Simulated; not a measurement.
**Bands by layer and vacuum level of bilayer CuF2**

How far below the vacuum do the levels of bilayer CuF2 lie, and where along the normal do they sit?

Method: DFT, PBEsol+U, plane-wave PAW, default files, scalar-relativistic.

### Step 1. The starting structure

The structure is tetragonal, space group P4/mmm (No. 123). The conventional cell has a = 3.747 Å, b = 3.747 Å, c = 3.607 Å, α = 90.00°, β = 90.00°, γ = 90.00°. Cu has 4 F at 1.87 Å nearest. Nearest to F lie 2 Cu at 1.87 Å. Farther neighbours and most contacts between anions are not listed.

Coordinates:

```cif
data_structure
_symmetry_space_group_name_H-M 'P4/mmm'
_symmetry_Int_Tables_number 123
_cell_length_a 3.7470
_cell_length_b 3.7470
_cell_length_c 3.6073
_cell_angle_alpha 90.000
_cell_angle_beta 90.000
_cell_angle_gamma 90.000
_cell_volume 50.65
loop_
_atom_site_label
_atom_site_type_symbol
_atom_site_symmetry_multiplicity
_atom_site_Wyckoff_symbol
_atom_site_fract_x
_atom_site_fract_y
_atom_site_fract_z
_atom_site_occupancy
Cu1 Cu 1 a 0.00000 0.00000 0.00000 1
F1 F 2 f 0.00000 0.50000 0.00000 1
```

### Step 2. The crystal that the slab is cut from

The crystal itself, as given and without relaxation, is the reference for what the surface changes.

The input, input.yaml:

```yaml
crystal:
  lattice:
    - [3.747011, 0.0, 0.0]
    - [0.0, 3.747011, 0.0]
    - [0.0, 0.0, 3.607305]
  atoms:
    - { symbol: Cu, position: [0.0, 0.0, 0.0] }
    - { symbol: F, position: [0.0, 0.5, 0.0] }
    - { symbol: F, position: [0.5, 0.0, 0.0] }
kpoints:
  mp_grid: { grid: [6, 6, 6] }
scf:
  occupations: { method: fermi_dirac, width: 0.05 }
  n_extra_bands: 4
hamiltonian:
  xc: pbesol
  pseudopotentials: { kind: paw }
  hubbard: [{ species: Cu, l: d, u_eff: 6 }]
output:
  forces: true
  stress: true
```

Launch:

```sh
$ dft run input.yaml --threads 4 --pin off --max-ram 8192MiB --backend cpu --events-out ev --progress --plain --runs-dir out
```

Numbers of over 12 decimals in the logs are rounded to 6 here.

What it wrote:

```text
Cu: projections on atomic orbitals take those of the free atom [Ne] 3s2 3p6 3d10 4s1, of charge +0.00 (hamiltonian.pseudopotentials.projection_atoms); the dataset's partial waves leave at most 2.0e-6 of an orbital's norm unspanned inside its sphere
F: projections on atomic orbitals take those of the free atom [He] 2s2 2p5, of charge +0.00 (hamiltonian.pseudopotentials.projection_atoms); the dataset's partial waves leave at most 1.6e-8 of an orbital's norm unspanned inside its sphere
scf.n_extra_bands = 4 over 17 filled bands (N_el = 33.0): the run solves 21 bands
Engine: dft, aarch64-unknown-linux-gnu
Pseudopotentials: kind: paw
Pseudopotential: Cu, paw, valence charge 19, recommended cutoff 420 eV (normal), Cu.paw
Pseudopotential: F, paw, valence charge 7, recommended cutoff 420 eV (normal), F.paw
Functional definition: PBEsol
  exchange = pbesol_x
  correlation = pbesol_c
Crystal: 3 atoms, lattice volume = 50.647 Å³
Basis set: ecut = 420 eV, 989 PW (Γ), exchange–correlation on 54×54×50 points (8 copies of the dense FFT grid, shifted against one another)
Bands: 21, of which v1, the nominal top of the filled ones, is band 17 counted from 1 (16 counted from 0)
Symmetry: 16 space group operations
Space group: P4/mmm (ITA 123), of the structure as read, at distance tolerance 3.7e-5 Å
k-points: 40 of 216
Non-local potential: Cu, projectors of the file, l = 0: 3, l = 1: 2, l = 2: 3, l = 3: 1
Non-local potential: F, projectors of the file, l = 0: 2, l = 1: 2, l = 2: 1
PAW form: soft (Blöchl's): semilocal exchange-correlation on the pseudo side does not see the compensation charge
PAW frozen core: Cu, regenerated for the run's functional, and the local potential with it (the file was generated under x = pbe(κ = 0.804, μ = 0.219515), c = pbe(β = 0.066725))
PAW frozen core: F, regenerated for the run's functional, and the local potential with it (the file was generated under x = pbe(κ = 0.804, μ = 0.219515), c = pbe(β = 0.066725))
PAW one-centre angular grid: Cu, 590 points (default); XC on 64 Gauss nodes
PAW one-centre angular grid: F, 110 points (default); XC on 64 Gauss nodes
Initial density: superposition of atomic densities (chi_scale 0.1, normalization cell, long waves of neutral atoms under a Hubbard term (reshape's long-wave potential 0.06 eV rms, cloud 1.89 Å wide))
Initial wavefunctions: pseudopotential atomic-orbital guess
Functional: x = pbesol(κ = 0.804, μ = 0.123457), c = pbesol(β = 0.046)
SCF iter   1: F=—  HF=-8191.281180 eV  |F-HF|=—  |Δ(HF+E_count)|=         —  Δρ=2.30e-1  dr2=2.05e1  ethr=3.10e-3  ⟨swp⟩=5.9  Hψ=3818  notcnv=0
preconditioner: auto → LDOS  [insulator: Δε(μ)=0.273 eV  Ē_g=16.630 eV  σ=0.050 eV  W_gap=0.56  n_scr=18 (ndim 8)  ℏωp=26.1 eV  f_vac=0.348  D(μ)=3.11/eV (n_scr^D=26)  ε∞_Penn≈3.5  β→1.0]
SCF iter   2: F=—  HF=-8220.710658 eV  |F-HF|=—  |Δ(HF+E_count)|=    2.94e1  Δρ=8.84e-1  dr2=2.68e2  ethr=3.10e-3  ⟨swp⟩=5.1  Hψ=2967  notcnv=0  recentre
SCF iter   3: F=—  HF=-8187.240033 eV  |F-HF|=—  |Δ(HF+E_count)|=    3.35e1  Δρ=1.16e-1  dr2=5.19e0  ethr=3.10e-3  ⟨swp⟩=4.2  Hψ=3545  notcnv=0  defer=1
SCF iter   4: F=—  HF=-8186.532404 eV  |F-HF|=—  |Δ(HF+E_count)|=   7.08e-1  Δρ=3.32e-2  dr2=2.50e-1  ethr=3.10e-3  ⟨swp⟩=3.0  Hψ=1763  notcnv=0  defer=4
SCF iter   5: F=—  HF=-8186.585982 eV  |F-HF|=—  |Δ(HF+E_count)|=   5.36e-2  Δρ=2.09e-2  dr2=8.13e-2  ethr=7.56e-4  ⟨swp⟩=2.3  Hψ=1849  notcnv=0  defer=4
SCF iter   6: F=—  HF=-8186.577212 eV  |F-HF|=—  |Δ(HF+E_count)|=   8.77e-3  Δρ=1.09e-2  dr2=2.34e-2  ethr=2.46e-4  ⟨swp⟩=2.5  Hψ=1457  notcnv=0  defer=4
SCF iter   7: F=—  HF=-8186.582798 eV  |F-HF|=—  |Δ(HF+E_count)|=   5.59e-3  Δρ=4.53e-3  dr2=4.88e-3  ethr=7.08e-5  ⟨swp⟩=2.3  Hψ=1459  notcnv=0  defer=4
SCF iter   8: F=—  HF=-8186.584242 eV  |F-HF|=—  |Δ(HF+E_count)|=   1.44e-3  Δρ=2.28e-3  dr2=1.91e-3  ethr=1.48e-5  ⟨swp⟩=2.8  Hψ=1424  notcnv=0  defer=4
SCF iter   9: F=—  HF=-8186.584251 eV  |F-HF|=—  |Δ(HF+E_count)|=   9.80e-6  Δρ=6.31e-4  dr2=9.38e-5  ethr=5.78e-6  ⟨swp⟩=2.0  Hψ=1357  notcnv=0  defer=4
SCF iter  10: F=—  HF=-8186.584271 eV  |F-HF|=—  |Δ(HF+E_count)|=   1.95e-5  Δρ=2.19e-4  dr2=8.70e-6  ethr=2.84e-7  ⟨swp⟩=2.5  Hψ=1437  notcnv=0  defer=4
SCF iter  11: F=—  HF=-8186.584277 eV  |F-HF|=—  |Δ(HF+E_count)|=   6.11e-6  Δρ=5.42e-5  dr2=9.06e-7  ethr=2.64e-8  ⟨swp⟩=2.5  Hψ=1287  notcnv=0  defer=4
SCF iter  12: F=-8186.584277 eV  HF=-8186.584277 eV  |F-HF|=1.69e-7  |Δ(HF+E_count)|=   2.85e-7  Δρ=1.36e-5  dr2=2.57e-8  ethr=3.03e-10  ⟨swp⟩=3.1  Hψ=3258  notcnv=0
SCF 1 converged in 12 iterations: F = -8186.584277 eV  dr2 = 2.57e-8
  greatest PAW one-centre occupation: 1.000 electrons in one spin orbital (limit 2), on the Cu atom at site 0 (counted from 0), in its partial waves of l = 0
SCF converged after 12 iterations
Free energy (F): -8186.584277 eV
Harris-Foulkes:  -8186.584277 eV  (|F-HF|=1.69e-7)
Internal energy: -8186.569551 eV  (E = F + TS)
E sigma→0 (E₀):  -8186.576914 eV
Entropy (-TS):   -0.014726 eV (-4.909 meV/atom)
Fermi energy:    1.122359 eV
--- Per-component energies (eV) ---
  E_band       = -750.262811
  E_kinetic    = 705.434070
  E_local      = -7705.373820  (includes V_loc(G=0)·N_el)
  E_nonlocal   = 544.910160
  E_hartree    = 3313.507883
  E_xc         = -241.986344
  E_vxc        = -312.440317  (∫ρ·V_xc dr)
  E_hubbard    = 1.389930  (on-site DFT+U / exact-exchange correction)
  E_vhub       = -25.343471  (the Hubbard potential's part of the band-sum identity)
  E_paw        = -2015.685376  (= ΣΔE_a)
  E_vpaw       = -584.465463  (= ΣTr[D̂ρ^β])
  E_aug_tail   = 0.004223  (compensation charges beyond the density's cutoff)
  E_ewald      = -2789.061366
  E_core_change = 0.291087  (= ΣΔE_core)
  E_smearing   = -0.014726  (= −TS)
  E_closure    = 0.000000  (closes the sum)
  Σ components = -8186.584277   (vs F -8186.584277, Δ=0.00e0)
--- Forces (eV/Å), atoms counted from 1 ---
  atom   1  Cu     0.00000000     0.00000000     0.00000000
  atom   2  F     -0.00000000    -0.00000000     0.00000000
  atom   3  F      0.00000000     0.00000000     0.00000000
  max |Σ_I F_I| component: 9.15e-29 eV/Å
--- Stress (GPa, compression-positive) ---
       -2.862647       0.000000       0.000000
        0.000000      -2.862647       0.000000
        0.000000       0.000000       0.101432
  P = ⅓ Tr σ = -1.8746 GPa (-18.746 kbar)
Occupation matrices written to <dir>
```

It took 1.3 s on 4 threads of Arm Neoverse V2, shared host; peak memory 0.36 GiB.

This run has no spin polarisation although its electron count is odd.

Numbers from this step:

```yaml
free_energy: -8186.5843 eV
energy_at_zero_smearing: -8186.5769 eV
smearing_term_ts: 0.01473 eV
fermi_energy: 1.122 eV
symmetry_operations: 16
pressure: -1.875 GPa
```

At -1.9 GPa the cell is away from the equilibrium volume of this level: left free, it would shrink.

### Step 3. Relaxation

System of this step: CuF2. The cell holds 6 atoms: 2 Cu and 4 F. Its edges and angles: a = 3.747 Å, b = 3.747 Å, c = 18.607 Å, α = 90.0°, β = 90.0°, γ = 90.0°. It derives from CuF2. How the cell was made: sheets cut from a layered crystal; 2 sheets. Regions: L1, 3 atoms (1 Cu and 2 F); L2, 3 atoms (1 Cu and 2 F). Vacuum lies along c.

Levels and vacuum steps follow bond lengths, so the atoms are relaxed first. A dispersion term is on, which sets the spacing of the sheets.

The input, input.yaml:

```yaml
crystal:
  lattice:
    - [3.747011, 0.0, 0.0]
    - [0.0, 3.747011, 0.0]
    - [0.0, 0.0, 18.607305]
  atoms:
    - { symbol: Cu, position: [0.0, 0.0, 0.596932495], spin: 0.6 }
    - { symbol: F, position: [0.0, 0.5, 0.596932495] }
    - { symbol: F, position: [0.5, 0.0, 0.596932495] }
    - { symbol: Cu, position: [0.0, 0.0, 0.403067505], spin: -0.6 }
    - { symbol: F, position: [0.0, 0.5, 0.403067505] }
    - { symbol: F, position: [0.5, 0.0, 0.403067505] }
magnetization:
  spin_polarized: true
kpoints:
  mp_grid: { grid: [8, 8, 1] }
scf:
  occupations: { method: fermi_dirac, width: 0.05 }
  n_extra_bands: 8
hamiltonian:
  xc: pbesol
  pseudopotentials: { kind: paw }
  dispersion: d3bj
  hubbard: [{ species: Cu, l: d, u_eff: 6 }]
output:
  forces: true
  write_potential: true
  volumetric_format: []
relax:
  f_tol: 0.03
  max_steps: 45
```

What it wrote:

```text
[...]
Crystal: 6 atoms, lattice volume = 261.248 Å³
Basis set: ecut = 420 eV, 5087 PW (Γ), exchange–correlation on 54×54×250 points (8 copies of the dense FFT grid, shifted against one another)
Bands: 41, of which v1, the nominal top of the filled ones, is band 33 counted from 1 (32 counted from 0)
Symmetry: 8 space group operations
[...]
k-points: 15 of 64
[...]
Starting moments: Σ|m| = 1.2 μB on 2 of 6 sites
Starting magnetic order: antiferromagnet; an inversion exchanges its spin sublattices: spin-degenerate at every k-point
[...]
SCF iter   1: F=—  HF=-16377.799986 eV  |F-HF|=—  |Δ(HF+E_count)|=         —  Δρ=4.87e-2 (↑4.86e-2 ↓4.87e-2)  dr2=1.97e1  dr2_m=1.92e-1  M=-0.000 μB ∫|m|=0.893 μB  β_m=0.30  ethr=3.10e-3  ⟨swp⟩=6.4  Hψ=4956  notcnv=0  defer=2
[...]
SCF iter  12: F=—  HF=-16374.322011 eV  |F-HF|=—  |Δ(HF+E_count)|=   8.40e-2  Δρ=4.40e-3 (↑4.01e-3 ↓4.40e-3)  dr2=1.18e-1  dr2_m=1.30e-3  M=-0.000 μB ∫|m|=2.071 μB  β_m=0.30  ethr=3.05e-5  ⟨swp⟩=2.9  Hψ=2523  notcnv=0  defer=82
[...]
spin-set hold released at iteration 12 (site moments contracting): the magnetisation degrees of freedom join the quasi-Newton model from the next iteration; the mixer history was flushed
SCF iter  13: F=—  HF=-16374.324688 eV  |F-HF|=—  |Δ(HF+E_count)|=   2.68e-3  Δρ=1.61e-3 (↑1.53e-3 ↓1.61e-3)  dr2=4.41e-3  dr2_m=2.32e-3  M=-0.000 μB ∫|m|=2.070 μB  β_m=0.36  ethr=3.05e-5  ⟨swp⟩=2.0  Hψ=2472  notcnv=0  defer=87
[...]
SCF iter  18: F=-16374.351062 eV  HF=-16374.351066 eV  |F-HF|=3.86e-6  |Δ(HF+E_count)|=   5.71e-6  Δρ=3.65e-5 (↑1.97e-5 ↓3.65e-5)  dr2=3.26e-6  dr2_m=7.98e-7  M=0.000 μB ∫|m|=2.079 μB  ethr=3.41e-8  ⟨swp⟩=9.1  Hψ=9909  notcnv=0
SCF 1 converged in 18 iterations: F = -16374.351062 eV  dr2 = 3.26e-6
[...]
relax step   1: F+E_penalty+E_count = -16374.35106212 eV  Δ(F+E_penalty+E_count) = +0.000e0 eV  max|allowed force component| = 3.711e-2 eV/Å  Δτ_max = 0.0000 Å  (18 SCF iters, dr2 threshold 2.25e-5 eV, accepted)
[...]
Starting moments: Σ|m| = 1.2 μB on 2 of 6 sites; this step starts from the density that it was given
[...]
iter 1 solved again at ethr=8.55e-5 eV; its pass at ethr=3.10e-3 eV (dr2=5.64e-2 eV) is discarded
SCF iter   1: F=—  HF=-16374.340758 eV  |F-HF|=—  |Δ(HF+E_count)|=         —  Δρ=6.66e-3 (↑6.66e-3 ↓6.66e-3)  dr2=5.56e-2  dr2_m=5.39e-2  M=0.000 μB ∫|m|=2.080 μB  β_m=0.30  ethr=8.55e-5  ⟨swp⟩=1.3  Hψ=4190  notcnv=0  defer=92
[...]
spin=Collinear: Resta preconditioning applied to the charge; magnetization (m = ρ↑ − ρ↓) channel mixes plain (no charge-response kernel on spin).
SCF iter   2: F=—  HF=-16374.345119 eV  |F-HF|=—  |Δ(HF+E_count)|=   4.36e-3  Δρ=4.65e-3 (↑4.65e-3 ↓4.65e-3)  dr2=2.61e-2  dr2_m=2.66e-2  M=0.000 μB ∫|m|=2.079 μB  β_m=0.63  ethr=8.43e-5  ⟨swp⟩=2.0  Hψ=1254  notcnv=0  defer=92
[...]
SCF iter   7: F=-16374.352159 eV  HF=-16374.352159 eV  |F-HF|=1.74e-8  |Δ(HF+E_count)|=   2.80e-7  Δρ=3.05e-6 (↑2.85e-6 ↓3.05e-6)  dr2=5.90e-8  dr2_m=5.44e-9  M=-0.000 μB ∫|m|=2.078 μB  ethr=1.52e-10  ⟨swp⟩=6.0  Hψ=7815  notcnv=0
SCF 2 converged in 7 iterations: F = -16374.352159 eV  dr2 = 5.90e-8
[...]
relax step   2: F+E_penalty+E_count = -16374.35215881 eV  Δ(F+E_penalty+E_count) = -1.097e-3 eV  max|allowed force component| = 3.403e-2 eV/Å  Δτ_max = 0.0478 Å  (7 SCF iters, accepted)
SCF iter   1: F=—  HF=-16374.340967 eV  |F-HF|=—  |Δ(HF+E_count)|=         —  Δρ=6.62e-3 (↑6.62e-3 ↓6.62e-3)  dr2=5.45e-2  dr2_m=5.37e-2  M=-0.000 μB ∫|m|=2.079 μB  β_m=0.30  ethr=7.78e-4  ⟨swp⟩=4.2  Hψ=3252  notcnv=0  defer=90
[...]
SCF iter   8: F=-16374.352517 eV  HF=-16374.352517 eV  |F-HF|=2.28e-9  |Δ(HF+E_count)|=   4.96e-8  Δρ=6.94e-7 (↑6.94e-7 ↓6.92e-7)  dr2=3.00e-9  dr2_m=1.59e-10  M=0.000 μB ∫|m|=2.079 μB  ethr=1.38e-10  ⟨swp⟩=5.7  Hψ=7071  notcnv=0
SCF 3 converged in 8 iterations: F = -16374.352517 eV  dr2 = 3.00e-9
relax step   3: F+E_penalty+E_count = -16374.35251739 eV  Δ(F+E_penalty+E_count) = -3.586e-4 eV  max|allowed force component| = 2.384e-2 eV/Å  Δτ_max = 0.0478 Å  (8 SCF iters, accepted)
NSCF: frozen V_eff on 15 k-points
the band table was solved once a step of the walk had ended and its energy, with any forces and stress, was formed, with the checks that follow a solve (5045 applications of the Hamiltonian). They found nothing against the state; the energy, forces and stress were not computed again (output.eigenvalues in the input reference)
WARN: The output density's exchange-correlation potential varies sharply where the density is thin. Do not read a vacuum level from v_tot or v_xc, or from such a field of the output density. On a cell that repeats whose density bears no net charge and no dipole along the vacuum's axis use v_es (v_loc + v_h of the components); under efield.dipole_correction with no amplitude use v_es + v_field, which holds any externa [...]
SCF converged after 8 iterations
Magnetization: 0.0000 μB (33.0000 up, 33.0000 down)
Absolute magnetization: 2.0466 μB (∫|ρ↑−ρ↓|, with the PAW one-centre terms)
[...]
Per-site moments (μB) at R_I (Å): [(0.791675, 0.772827), (0.087116, 0.772827), (0.087116, 0.772827), (-0.791675, 0.772827), (-0.087116, 0.772827), (-0.087116, 0.772827)]
Free energy (F): -16374.352517 eV
[...]
Internal energy: -16374.352502 eV  (E = F + TS)
E sigma→0 (E₀):  -16374.352510 eV
Entropy (-TS):   -0.000015 eV (-0.003 meV/atom)
Fermi energy:    -3.303760 eV
[...]
--- Forces (eV/Å), atoms counted from 1 ---
  atom   1  Cu    -0.00000000     0.00000000    -0.02381649
  atom   2  F     -0.00000000     0.00000000     0.01453761
  atom   3  F      0.00000000     0.00000000     0.01453761
  atom   4  Cu     0.00000000     0.00000000     0.02384187
  atom   5  F     -0.00000000     0.00000000    -0.01455039
  atom   6  F      0.00000000     0.00000000    -0.01455039
  max |Σ_I F_I| component: 1.84e-7 eV/Å
--- Band table (eV; the first three rows and the last of 30) ---
  k-point 0 ↑: bands = [... 29 lower, -5.3958, -5.3958, -5.2623, -5.2623, -2.9258, 0.0832, 1.3499, 2.6086, ... 4 higher]
  k-point 1 ↑: bands = [... 29 lower, -5.4304, -5.4050, -5.3583, -5.2203, -2.7260, 0.3831, 1.5960, 2.7174, ... 4 higher]
  k-point 2 ↑: bands = [... 29 lower, -5.4989, -5.2901, -5.2668, -5.1179, -2.3873, 1.1736, 2.2539, 3.0061, ... 4 higher]
  k-point 14 ↓: bands = [... 29 lower, -5.0069, -4.6615, -4.5565, -3.6793, -0.2331, 2.9598, 4.9250, 5.2465, ... 4 higher]
Occupation matrices written to <dir>
--- The result so far, ahead of a search for a lower minimum behind the relaxation; the run's own can be another ---
--- Relaxed structure (3 steps of the walk, 3 accepted, 0 SCFs on fresh bases) ---
  F+E_penalty+E_count = -16374.35251739 eV   max|allowed force component| = 2.384e-2 eV/Å
  atoms:
    - { symbol: Cu, position: [0, 0.0, 0.591800] }
    - { symbol: F, position: [0, 0.500000, 0.592199] }
    - { symbol: F, position: [0.500000, 0.0, 0.592199] }
    - { symbol: Cu, position: [0, 0.0, 0.408200] }
    - { symbol: F, position: [0, 0.500000, 0.407802] }
    - { symbol: F, position: [0.500000, 0.0, 0.407802] }
--- Search for a lower minimum behind the relaxation: the rows below count on from the relaxation's ---
SCF iter   1: F=—  HF=-16377.820823 eV  |F-HF|=—  |Δ(HF+E_count)|=         —  Δρ=4.88e-2 (↑4.88e-2 ↓4.88e-2)  dr2=1.98e1  dr2_m=1.92e-1  M=-0.000 μB ∫|m|=0.892 μB  β_m=0.30  ethr=3.10e-3  ⟨swp⟩=6.3  Hψ=4919  notcnv=0  defer=4
[...]
SCF iter  22: F=-16374.352517 eV  HF=-16374.352517 eV  |F-HF|=1.70e-9  |Δ(HF+E_count)|=  5.48e-10  Δρ=6.64e-7 (↑5.09e-7 ↓6.64e-7)  dr2=1.32e-9  dr2_m=2.86e-10  M=0.000 μB ∫|m|=2.079 μB  ethr=9.03e-12  ⟨swp⟩=1.0  Hψ=3439  notcnv=0
SCF 1 converged in 22 iterations: F = -16374.352517 eV  dr2 = 1.32e-9
Symmetry: 4 space group operations
k-points: 18 of 64
[...]
SCF iter   1: F=—  HF=-16374.352517 eV  |F-HF|=—  |Δ(HF+E_count)|=         —  Δρ=6.63e-7 (↑5.08e-7 ↓6.63e-7)  dr2=1.31e-9  dr2_m=2.86e-10  M=0.000 μB ∫|m|=2.079 μB  ethr=1.99e-12  ⟨swp⟩=1.0  Hψ=6690  notcnv=0
[...]
a single-point calculation of the run's input, under the relaxation's own `scf.mixing.negative_modes` where the relaxation goes by `scf.lower_state_search: light` itself or types `scf.max_iter`, was made at the relaxed geometry, from the atoms, in 23 SCF iterations in all. It converged +0.0 meV from the relaxation's final energy, with moments (0.79, 0.09, 0.09, -0.79, -0.09, -0.09 Bohr magnetons, atom by atom), which does not count as lower, and the relaxation's result stands. No further magnetic order was relaxed to its end, and one can end lower (see `relax.adjacent_minimum`).
SCF converged after 8 iterations
Magnetization: 0.0000 μB (33.0000 up, 33.0000 down)
Absolute magnetization: 2.0466 μB (∫|ρ↑−ρ↓|, with the PAW one-centre terms)
[...]
Per-site moments (μB) at R_I (Å): [(0.791675, 0.772827), (0.087116, 0.772827), (0.087116, 0.772827), (-0.791675, 0.772827), (-0.087116, 0.772827), (-0.087116, 0.772827)]
Free energy (F): -16374.352517 eV
[...]
Internal energy: -16374.352502 eV  (E = F + TS)
E sigma→0 (E₀):  -16374.352510 eV
Entropy (-TS):   -0.000015 eV (-0.003 meV/atom)
Fermi energy:    -3.303760 eV
[...]
--- Forces (eV/Å), atoms counted from 1 ---
  atom   1  Cu    -0.00000000     0.00000000    -0.02381649
  atom   2  F     -0.00000000     0.00000000     0.01453761
  atom   3  F      0.00000000     0.00000000     0.01453761
  atom   4  Cu     0.00000000     0.00000000     0.02384187
  atom   5  F     -0.00000000     0.00000000    -0.01455039
  atom   6  F      0.00000000     0.00000000    -0.01455039
  max |Σ_I F_I| component: 1.84e-7 eV/Å
--- Band table (eV; the first three rows and the last of 30) ---
  k-point 0 ↑: bands = [... 29 lower, -5.3958, -5.3958, -5.2623, -5.2623, -2.9258, 0.0832, 1.3499, 2.6086, ... 4 higher]
  k-point 1 ↑: bands = [... 29 lower, -5.4304, -5.4050, -5.3583, -5.2203, -2.7260, 0.3831, 1.5960, 2.7174, ... 4 higher]
  k-point 2 ↑: bands = [... 29 lower, -5.4989, -5.2901, -5.2668, -5.1179, -2.3873, 1.1736, 2.2539, 3.0061, ... 4 higher]
  k-point 14 ↓: bands = [... 29 lower, -5.0069, -4.6615, -4.5565, -3.6793, -0.2331, 2.9598, 4.9250, 5.2465, ... 4 higher]
--- Relaxed structure (3 steps of the walk, 3 accepted, 0 SCFs on fresh bases) ---
  F+E_penalty+E_count = -16374.35251739 eV   max|allowed force component| = 2.384e-2 eV/Å
  atoms:
    - { symbol: Cu, position: [0, 0.0, 0.591800] }
    - { symbol: F, position: [0, 0.500000, 0.592199] }
    - { symbol: F, position: [0.500000, 0.0, 0.592199] }
    - { symbol: Cu, position: [0, 0.0, 0.408200] }
    - { symbol: F, position: [0, 0.500000, 0.407802] }
    - { symbol: F, position: [0.500000, 0.0, 0.407802] }
```

It took 37 s on 4 threads; peak memory 0.95 GiB.

Relaxation path:

```tsv
step	energy less that of the first step (eV)	largest force component (eV/Å)
1	0.0000	0.0371
2	-0.0011	0.0340
3	-0.0015	0.0238
3	-0.0015	0.0238
```

The atoms that moved most (Å):

```tsv
atom	dx	dy	dz	length
Cu1	0.000	0.000	-0.096	0.096
Cu4	0.000	0.000	0.095	0.095
F6	0.000	0.000	0.088	0.088
F5	0.000	0.000	0.088	0.088
F3	0.000	0.000	-0.088	0.088
F2	0.000	0.000	-0.088	0.088
```

The relaxed structure:

```cif
data_structure
_symmetry_space_group_name_H-M 'P 1'
_symmetry_Int_Tables_number 1
_cell_length_a 3.7470
_cell_length_b 3.7470
_cell_length_c 18.6073
_cell_angle_alpha 90.000
_cell_angle_beta 90.000
_cell_angle_gamma 90.000
_cell_volume 261.25
loop_
_atom_site_label
_atom_site_type_symbol
_atom_site_fract_x
_atom_site_fract_y
_atom_site_fract_z
_atom_site_occupancy
Cu1 Cu 0.00000 0.00000 0.59180 1
F2 F 0.00000 0.50000 0.59220 1
F3 F 0.50000 0.00000 0.59220 1
Cu4 Cu 0.00000 0.00000 0.40820 1
F5 F 0.00000 0.50000 0.40780 1
F6 F 0.50000 0.00000 0.40780 1
```

Numbers from this step:

```yaml
free_energy: -16374.3525 eV
fermi_energy: -3.304 eV
absolute_magnetization: 2.047 μB
site_moments: 0.7917, 0.08712, 0.08712, -0.7917, -0.08712, -0.08712 μB
symmetry_operations: 8
gap_on_the_k_mesh: 0.7534 eV
ionisation_potential_upper_face: 6.789 eV
upper_vacuum_level_less_the_lowest_empty_level_kohn_sham_affinity: 6.036 eV
ionisation_potential_lower_face: 6.789 eV
```

The relaxation ends 0.2 meV an atom lower, with a largest force component of 0.024 eV/Å.

(Continued in part 2 of 3.)

[Logs are printed without paths, hosts, clocks, repeated set-up lines and the standing remarks that a program may print on its own settings, such as how far it seeks lower states.]

[Hosts, paths, dates, database ids (printed as entryN), source tags and the programs' standing remarks are cut or masked in the printed files.]

[Maps of the electrostatic potential energy from the program leave out the sawtooth potential of an applied field or a dipole correction, so their vacuum need not be flat; work functions include it.]
